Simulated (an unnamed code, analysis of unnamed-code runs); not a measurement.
# The vacancy V_H in AlH3 (R-3c) at charge +1, part 2 of 2

Wanted: the geometry of V_H at charge +1 in AlH3 (R-3c), and the states that it brings. We take a cell of 64 host atoms with 1 H taken out.

unnamed code; plane-wave PAW DFT, r2SCAN; relaxation and single points of a defect supercell at fixed charge in a uniform background.

So far: Starting point; Relaxation, r2SCAN.

### Step 3. Levels and charges at this geometry

Level of this step: plane-wave PAW DFT, r2SCAN; single point of a charged defect supercell on the structure relaxed with r2SCAN; PAW set soft_1 (unnamed code).

Defect states can disperse in a cell of this size, so the energy is taken again at a 2×2×2 shifted mesh, on the relaxed structure. This run also reports how far each state near the gap is spread.

The sampling is now a 2×2×2 shifted mesh.

qp1.point/input.yaml

```yaml
crystal:
  checkpoint: "../qp1.relax_smeared.run"
  host: checkpoint
total_charge: 1
basis:
  ecutwfc: 500
  xc_grid: 2
hamiltonian:
  xc: r2scan
  pseudopotentials: { kind: paw, paw: { folder: soft_1 } }
kpoints:
  mp_grid: { grid: [2, 2, 2], shift: [0.5, 0.5, 0.5] }
scf:
  occupations: { method: fermi_dirac, width: 0.01 }
  max_iter: 60
output:
  forces: true
  eigenvalues: true
  charged_corrections:
    epsilon: [5.03, 5.03, 5.22]
    static_epsilon: [11.55, 11.55, 14.49]
    defect_position: [0.375, 0.561265, 0.688735]
  eigenstates: { localisation: true }
  populations: true
  band_densities: [{ bands: [v1, v1] }, { bands: [c1, c1] }]
  write_density: true
  write_potential: true
  volumetric_format: npy
  elf: true
checkpoint:
  read: "../qp1.relax_smeared.run"
  write: "../qp1.point.run"
  compress: false
  write_wavefunctions: false
  write_every: 100000
```

The run is started by

```console
> dft run input.yaml --threads 4 --pin off --max-ram 7536MiB --backend cpu --events-out ev --progress --plain --runs-dir out
```

Numbers of over 12 decimals in the logs are rounded to 6 here.

Output:

```text
[...]
crystal.checkpoint: the structure is that of <dir>, a `relax` run, at its step 6: its result, under r2scan at a charge of 1 e; 63 atoms read, 0 with a starting moment; crystal.structure_sha256 for this input is
[...]
Crystal: 63 atoms, lattice volume = 533.133 Å³
Basis set: ecut = 500 eV, 13517 PW (Γ), exchange–correlation on 144×144×144 points (8 copies of the dense FFT grid, shifted against one another)
Bands: 110, of which v1, the nominal top of the filled ones, is band 47 counted from 1 (46 counted from 0)
Symmetry: 1 space group operations
[...]
k-points: 4 of 8 (time reversal used)
[...]
SCF iter   5: F=-9402.847614 eV  HF=-9402.847614 eV  |F-HF|=2.72e-8  |Δ(HF+E_count)|=   8.56e-7  Δρ=2.16e-6  dr2=2.81e-8  dr2_τ=5.99e-10  ethr=1.06e-10  ⟨swp⟩=14.5  Hψ=3074  notcnv=0
SCF 1 converged in 5 iterations: F = -9402.847614 eV  dr2 = 2.81e-8
[...]
SCF converged after 5 iterations
Free energy (F): -9402.847614 eV
[...]
Internal energy: -9402.847614 eV  (E = F + TS)
E sigma→0 (E₀):  -9402.847614 eV
Fermi energy:    2.683656 eV
[...]
--- Forces (eV/Å), atoms counted from 1 ---
  atom   1  Al    -0.01047625     0.01830344    -0.02571090
  atom   2  Al     0.00733765    -0.00508690    -0.00968929
  [... 10 atoms left out ...]
  atom  13  H     -0.05293560     0.01002089     0.00807610
  [... 9 atoms left out ...]
  atom  23  H      0.01114626     0.05313893     0.03696934
  [... 1 atom left out ...]
  atom  25  Al     0.05454346    -0.02118385    -0.07836870
  [... 1 atom left out ...]
  atom  27  H     -0.01898494    -0.03601749    -0.00176891
  atom  28  H     -0.05069025     0.01672834    -0.03742376
  [... 1 atom left out ...]
  atom  30  H      0.01809237     0.05055231    -0.00686017
  atom  31  H      0.06932872     0.00036427     0.00920506
  [... 10 atoms left out ...]
  atom  42  H     -0.03412151    -0.05878269    -0.00990159
  [... 12 atoms left out ...]
  atom  55  H      0.04047385    -0.00189791     0.00111340
  [... 1 atom left out ...]
  atom  57  Al    -0.00790529    -0.05788755     0.07860425
  [... 6 atoms left out ...]
  max |Σ_I F_I| component: 6.01e-5 eV/Å
[...]
F Makov-Payne    = n/a  (the rows are of the electrons' constant alone; dft place-levels tells what screens the charge)
[...]
--- Band table (eV) ---
[...]
[... further k-points left out ...]
--- Löwdin populations: 63 sites ---
  site symbol       q [e]
     0     Al      2.1780
     1     Al      2.1909
  [... 10 atoms left out ...]
    12      H      1.2442
  [... 9 atoms left out ...]
    22      H      1.2317
  [... 1 atom left out ...]
    24     Al      2.1314
  [... 1 atom left out ...]
    26      H      1.2294
    27      H      1.2318
  [... 1 atom left out ...]
    29      H      1.2442
    30      H      1.2476
  [... 10 atoms left out ...]
    41      H      1.2476
  [... 12 atoms left out ...]
    54      H      1.2294
  [... 1 atom left out ...]
    56     Al      2.1314
  [... 6 atoms left out ...]
  spilling = 0.009165 (of n_electrons = 94.000000)
--- Band densities, each state counted as filled ---
  window                                       electrons  max residual (eV)  cut levels
  bands: [v1, v1]                               2.000000             2.7e-9           0
  bands: [c1, c1]                               2.000000             4.1e-4           0
```

Elapsed: 24 s, on 4 threads of Arm Neoverse V1, shared host; peak memory 1.8 GiB.

In the SCF lines HF is the Harris–Foulkes energy and dr2 the Hartree energy of the density residual, in eV; the loop may stop once dr2 is under the threshold and the program's other checks hold. Hψ counts applications of the Hamiltonian.

Under r2SCAN at a 2×2×2 shifted mesh the largest force component on this structure is 0.08 eV/Å.

States next to the filling edge at the first k-point, on the run's own zero (eigenstates.tsv). The participation number counts the atoms that a state is spread over, of 63; bands count from 0.

```tsv
spin	band	energy (eV)	occupation	participation	largest share on	share
both	41	0.238	2.00	36.7	H35	0.06
both	42	0.264	2.00	41.5	H54	0.04
both	43	0.676	2.00	35.1	H31	0.05
both	44	0.760	2.00	22.8	H59	0.09
both	45	0.795	2.00	32.8	H53	0.05
both	46	0.825	2.00	38.2	H5	0.03
both	47	4.460	0.00	48.2	Al25	0.04
both	48	4.992	0.00	33.2	Al25	0.08
both	49	5.423	0.00	55.6	Al9	0.03
both	50	5.491	0.00	59.0	Al57	0.02
both	51	5.560	0.00	55.9	Al25	0.03
```

Under r2SCAN at the first k-point of a 2×2×2 shifted mesh, the highest filled state is spread over 38 of 63 atoms, and the lowest empty one, 3.64 eV above it, is spread over 48 of 63 atoms.

Löwdin populations of the atoms near the centre, and their excess over far atoms of the same element, which can also hold differences between inequivalent host sites (the log counts sites from 0):

```tsv
atom	distance from the centre (Å)	electrons	excess
Al25	2.03	2.131	-0.050
Al57	2.03	2.131	-0.051
H30	2.30	1.244	0.002
H13	2.31	1.244	0.002
H27	2.34	1.229	-0.013
H55	2.34	1.229	-0.013
H28	2.38	1.232	-0.011
H23	2.38	1.232	-0.011
```

Smooth density of the highest filled band in the ac plane at fractional y = 0.561, through the centre, with atoms of H within 0.45 Å of it.

Values in units of 1e-2 Å⁻³, 13 rows by 16 columns, each cell a mean:
```
0.2 0.2 0.1 0.1 0.7 1.7 0.9 0.2 0.2 0.2 0.1 0.1 0.8 1.9 1.1 0.2
0.1 0.3 0.2 0.0 0.1 0.6 0.6 0.2 0.1 0.2 0.1 0.0 0.1 0.5 0.5 0.1
0.2 0.3 0.2 0.0 0.0 0.0 0.1 0.1 0.2 0.3 0.2 0.1 0.2 0.4 0.2 0.1
0.1 0.3 0.2 0.1 0.0 0.0 0.0 0.0 0.1 0.2 0.2 0.1 0.4 1.8 1.9 0.3
0.1 0.1 0.1 0.1 0.0 0.0 0.0 0.0 0.0 0.1 0.1 0.1 0.2 0.8 1.9 0.7
0.1 0.1 0.1 0.2 0.3 0.2 0.0 0.0 0.0 0.0 0.1 0.2 0.4 0.4 0.3 0.3
0.2 0.2 0.1 0.2 0.8 1.4 0.6 0.1 0.1 0.1 0.1 0.2 0.9 1.5 0.7 0.1
0.2 0.4 0.2 0.1 0.4 1.2 1.0 0.3 0.2 0.3 0.1 0.1 0.3 1.0 0.8 0.2
0.1 0.2 0.1 0.0 0.1 0.3 0.3 0.1 0.0 0.2 0.2 0.1 0.1 0.2 0.2 0.1
0.1 0.3 0.2 0.1 0.6 1.5 0.8 0.1 0.0 0.0 0.1 0.1 0.4 1.1 0.7 0.1
0.1 0.1 0.2 0.1 0.4 2.9 3.8 0.7 0.1 0.0 0.0 0.0 0.2 1.6 2.8 0.6
0.1 0.1 0.1 0.1 0.1 0.5 1.3 0.7 0.1 0.1 0.1 0.1 0.2 0.2 0.7 0.5
0.1 0.0 0.1 0.2 0.6 0.6 0.3 0.1 0.1 0.1 0.1 0.3 0.8 0.9 0.3 0.1
```
Columns run along a (9.4 Å), rows up along c (9.4 Å). Atoms in or near the plane, at fractional coordinates: H at (0.37, 0.19), H at (0.32, 0.44), H at (0.31, 0.93), H at (0.88, 0.19), H at (0.87, 0.69), H at (0.81, 0.94).

Smooth density of the lowest empty band in the ac plane at fractional y = 0.561, through the centre, with atoms of H within 0.45 Å of it.

Ten steps, logarithmic in the rise over the least value, from '0' (0.000 Å⁻³) to '9' (0.083 Å⁻³), each cell a mean:
```
56530013567654431011212445
55531122245654431012221245
45432344422344432012221124
34333466654223332001222112
12223567776532221001233210
01123567887653210001234321
00013467888765310001245431
10002357889876421001135532
10000246899987531001123432
21000025789998642001234433
32100003689998742001234443
33211122368998752000134543
44311234346777752011124554
44421245543455542233212344
44431245554333332344431134
34321134554322332344442112
12221023454321222234443200
00110002344321111123444310
00000000233321110001234310
00000111223211000000123421
21111223344321000000123443
43211234555542100000134555
65321235666554210000124566
66421124677654320011123555
```
Columns run along a (9.4 Å), rows up along c (9.4 Å). Atoms in or near the plane, at fractional coordinates: H at (0.37, 0.19), H at (0.32, 0.44), H at (0.31, 0.93), H at (0.88, 0.19), H at (0.87, 0.69), H at (0.81, 0.94).

Valence density in the ac plane at fractional y = 0.561, through the centre, with atoms of H within 0.45 Å of it. It is the smooth field of the valence electrons, not physical close to the nuclei.

Ten steps, logarithmic in the rise over the least value, from '0' (0.0 e/Å³) to '9' (1.4 e/Å³), each cell a mean:
```
45543346776544554334688754
45654335777654565433577765
55554334566555555443456655
55544322344445555443444444
45543221123334554334555433
34443210001123444334577643
23333210000011333323589864
32222110000000122222479985
42111111111111111112357886
43211223332222211123345676
54321245554334332124555555
45432346766445543234676644
45543346787645665334677754
45654335777654566433577765
55554434566654566543456655
45544434445555555443444444
44443345554344554434555433
34443345775433454334577643
22333236898633344333589864
32222224799753233322479985
42111123578764212222357886
43111123457764311123345676
54321234555555432124555555
45432346665444543234676644
```
Columns run along a (9.4 Å), rows up along c (9.4 Å). Atoms in or near the plane, at fractional coordinates: H at (0.37, 0.19), H at (0.32, 0.44), H at (0.31, 0.93), H at (0.88, 0.19), H at (0.87, 0.69), H at (0.81, 0.94).

From the caveats of place-levels on the r2SCAN run of this state at a 2×2×2 shifted mesh, each cut to its opening words:

- charge +1: it parts from the run at its places by a charge that spreads by about 1.3 Å along one vector (1.3 Å or more is wide), by its potential at epsilon [5.03, 5.03, [...]
- charge +1: its alignment with the host at atomic sites is doubtful: the cell is too small to show whether the defect's potential has decayed: take a larger one
- charge +1: its alignment with the host at atomic sites is doubtful: the bonds of the host's hydrogens, which are not read, differ in the charged cell from the host's by [...]

### Step 4. What came out

| Quantity | Value |
| --- | --- |
| charge | +1 |
| total moment | none, the run has no spin polarisation |
| energy gained in the first finished relaxation of this state as set up | 1.65 eV, from the randomly displaced start |
| largest displacement from the ideal sites | 0.32 Å |
| atoms nearest to the centre | Al 2.03, Al 2.03, H 2.30, H 2.31, H 2.34, H 2.34, H 2.38, H 2.38, H 2.39, H 2.40 Å |
| highest filled state at the first k-point | spread over 38 of 63 atoms |
| lowest empty state at the first k-point | 3.64 eV above it, spread over 48 of 63 atoms |

What this shows: At charge +1 the cell relaxes by 1.65 eV from its start (a figure that depends in part on that start) in its first finished relaxation; after the last one (r2SCAN) atoms stand up to 0.32 Å from the ideal sites; at the first k-point the highest filled state is spread over 38 of 63 atoms and the lowest empty one lies 3.64 eV above it. place-levels (r2SCAN) holds charge +1 at 0 μB, and puts (+1/0) at 2.80 eV above the valence top, with a gap of 3.05 eV. The energy fell by 1.651 eV from the randomly displaced start; against the sites as typed, Al25 ends farthest off, by 0.32 Å, once the mean shift is taken out. Against a neutral run at the same places, place-levels reads the difference in charge as wide (1.28 Å where it is widest against the cell, wide from 1.26 Å); the carrier so read can be that of either run. Limits: the images are only 8.9 Å apart; r2SCAN makes the gap too small and tends to spread out bound carriers.

[Logs are printed without paths, hosts, clocks, repeated set-up lines and the standing remarks that a program may print on its own settings, such as how far it seeks lower states.]

[Hosts, paths, dates, database ids (printed as entryN), source tags and the programs' standing remarks are cut or masked in the printed files.]

[A defect's name tells the site on which it was built; relaxed atoms can leave that site.]

[For some hosts the program warned that the k-mesh of the response run may be too coarse for force constants and the static dielectric constant; such warnings are not shown here.]
